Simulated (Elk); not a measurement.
**Energy-loss spectra of HfS2 at finite momentum**

What would EELS show for HfS2 at finite q?

Calculated with Elk 11.2.3 (patched build); DFT, PBE, all-electron APW+lo, Dirac cores, scalar-relativistic bands, RPA, finite momentum transfer.

**1. Starting point**

It takes space group P-3m1 (No. 164, trigonal). Conventional cell: a = 3.640 Å, b = 3.640 Å, c = 6.056 Å, α = 90.00°, β = 90.00°, γ = 120.00°. Hf has 6 S at 2.54 Å nearest. Nearest to S lie 3 Hf at 2.54 Å. Farther neighbours and most contacts between anions are not listed.

**2. Ground state**

First the ground state: is it a metal or has it a gap?

This step: DFT, PBE, all-electron APW+lo, Dirac cores, scalar-relativistic bands, ground state (Elk 11.2.3 (patched build)).

File elk.in:

```
tasks
  0
  120

xctype
  20

nempty
  14

lorbcnd
  .true.

rgkmax
  7.0

swidth
  0.0018375

maxscl
  100

epsengy
  1e-05

sppath
  './'

avec
  6.877968485784 0.000000000000 0.000000000000
  -3.438984242892 5.956495435118 0.000000000000
  0.000000000000 0.000000000000 11.443354598862

atoms
  2
  'Hf.in'
  1
  0.000000000000 0.000000000000 0.000000000000   0.000 0.000 0.000
  'S.in'
  2
  0.333333333333 0.666666666667 0.236047950000   0.000 0.000 0.000
  0.666666666667 0.333333333333 0.763952050000   0.000 0.000 0.000

ngridk
  10 10 5
```

Launch:

```
$ OMP_NUM_THREADS=4 elk
```

Numbers of over 12 decimals in the logs are rounded to 6 here.

The log of the run:

```text
┌─────────────────────────┐
│ Elk code version 11.2.3 │
└─────────────────────────┘

All units are atomic (Hartree, Bohr, etc.)

┌─────────────────────────────────────────────────┐
│ Ground-state run starting from atomic densities │
└─────────────────────────────────────────────────┘

Lattice vectors :
   6.877968486       0.000000000       0.000000000
  -3.438984243       5.956495435       0.000000000
   0.000000000       0.000000000       11.44335460

Reciprocal lattice vectors :
  0.9135234219      0.5274229936      -0.000000000
[...]
muffin-tins (core leakage)
  species : 1 (Hf)
[...]
species : 2 (S)
   atom 1                    :    14.26056849     (  0.1462616025E-03)
   atom 2                    :    14.26056849     (  0.1462616025E-03)
 total in muffin-tins        :    98.57871156
 total calculated charge     :    103.9981798
 total charge                :    104.0000000
 error                       :   0.1820216579E-02

┌──────────────────────────────┐
│ Self-consistent loop stopped │
└──────────────────────────────┘

Warning : core states of species 2 leak from the muffin-tin :   0.1462616025E-03

Wrote STATE.OUT
[key lines of the parts left out:]
total energy                :     -15896.398294908
```

Elapsed: 20 s, on 4 threads of Arm Neoverse V2, shared host; peak memory 0.17 GiB; 69 s of CPU time.

Read-outs, printed or worked out from the files:

* total energy: -15896 Ha
* Fermi energy: 4.989 eV
* DOS at the Fermi level: 1.15e-5 states/eV/cell
* gap on the k-mesh: 1.199 eV
* direct gap on the mesh: 1.947 eV

There is a gap, 1.20 eV on this mesh (points off the mesh can give less).

**3. Loss at finite momentum**

The inverse dielectric function at finite momentum is what electrons and inelastic X-rays measure.

This step: DFT, PBE, all-electron APW+lo, Dirac cores, scalar-relativistic bands, RPA, finite momentum transfer (Elk 11.2.3 (patched build)).

Changes to elk.in since step 2:

```diff
@@ -1,4 +1,12 @@
 tasks
-  0
-  120
+  320
+
+fxctype
+  1
+
+gmaxrf
+  2.2
+
+vecql
+  0.200000000000 0.000000000000 0.000000000000
 
@@ -17,9 +25,7 @@
 swidth
-  0.0018375
+  0.0036749
 
-maxscl
-  100
-
-epsengy
-  1e-05
+wplot
+  400 100 0
+  0.0 1.10248
```

Launch:

```
$ OMP_NUM_THREADS=4 elk
```

The log of the run:

```text
┌─────────────────────────────────┐
│ Elk code version 11.2.3 started │
└─────────────────────────────────┘

Info(readinput): the functional depends on the density's gradient
 muffin-tin radial points multiplied by    2.00000
 (not where nrmtscf is given)

┌────────────────────┐
│ Current task : 320 │
└────────────────────┘
Info(checkmt): changed muffin-tin radius of species 1 (Hf) from   2.8000 to   2.6615
Info(checkmt): changed muffin-tin radius of species 2 (S) from   2.2000 to   2.0912

Info(tddftlr):
 Dielectric tensor written to EPSILON_TDDFT.OUT
 Inverse written to EPSINV_TDDFT.OUT
 q-vector (lattice coordinates) :
  0.2000000000       0.000000000       0.000000000
 q-vector length :   0.2109691974

┌──────────────────┐
│ Elk code stopped │
└──────────────────┘
```

Elapsed: 9.1 min, on 4 threads; peak memory 0.28 GiB.

This step gave:

```
centre of weight of the strongest loss peak in the window : 20.81 eV
```

|q| = 0.40 Å⁻¹. The momentum lies along (0.87, 0.50, 0.00). Loss function −Im 1/ε(q,E), q = 0.40 Å⁻¹ against energy loss; read off at these points:

energy loss (eV), loss function −Im 1/ε(q,E), q = 0.40 Å⁻¹ and a bar:
```
      1.0       0.00 
      2.0       0.01 
      3.0       0.04 #
      4.0       0.13 ##
      5.0       0.13 ##
      6.0       0.11 ##
      7.0       0.16 ##
      8.0       0.16 ##
      9.0       0.20 ###
     10.0       0.27 ####
     11.0       0.39 ######
     12.0       0.56 #########
     13.0       0.58 #########
     14.0       0.68 ##########
     15.0       0.89 ##############
     16.0       0.85 #############
     17.0       1.13 #################
     18.0       1.34 #####################
     19.0       1.46 ######################
     19.5       1.76 ###########################
     20.0       1.62 #########################
     20.6       1.95 ##############################
     21.0       1.82 ############################
     22.0       1.65 #########################
     23.0       1.54 ########################
     24.0       1.13 #################
     25.0       0.90 ##############
     26.0       0.62 ##########
     27.0       0.50 ########
     28.0       0.39 ######
     29.0       0.27 ####
```

The loss function −Im 1/ε(q,E), q = 0.40 Å⁻¹ has its highest peak at 20.6 eV.

**4. Results**

- centre of weight of the strongest loss peak in the window (loss at finite momentum, q = 0.40 per Å): 20.8 eV

**Reading.** At q = 0.40 Å⁻¹ the loss function has distinct maxima near 18.0 eV, 19.5 eV, 20.5 eV and 22.7 eV. Heights and fine structure depend on the k-mesh and the broadening typed. Spin-orbit coupling is left out although heavy atoms are present. The window ends at 30 eV, and stronger loss can lie above it. Excitons are missing, and the PBE gap shifts the onset of loss.

[Machine, clock and banner lines and Python warnings are left out of the logs.]

[Logs are printed without paths, hosts, clocks, repeated set-up lines and the standing remarks that a program may print on its own settings, such as how far it seeks lower states.]

[Hosts, paths, dates, database ids (printed as entryN), source tags and the programs' standing remarks are cut or masked in the printed files.]
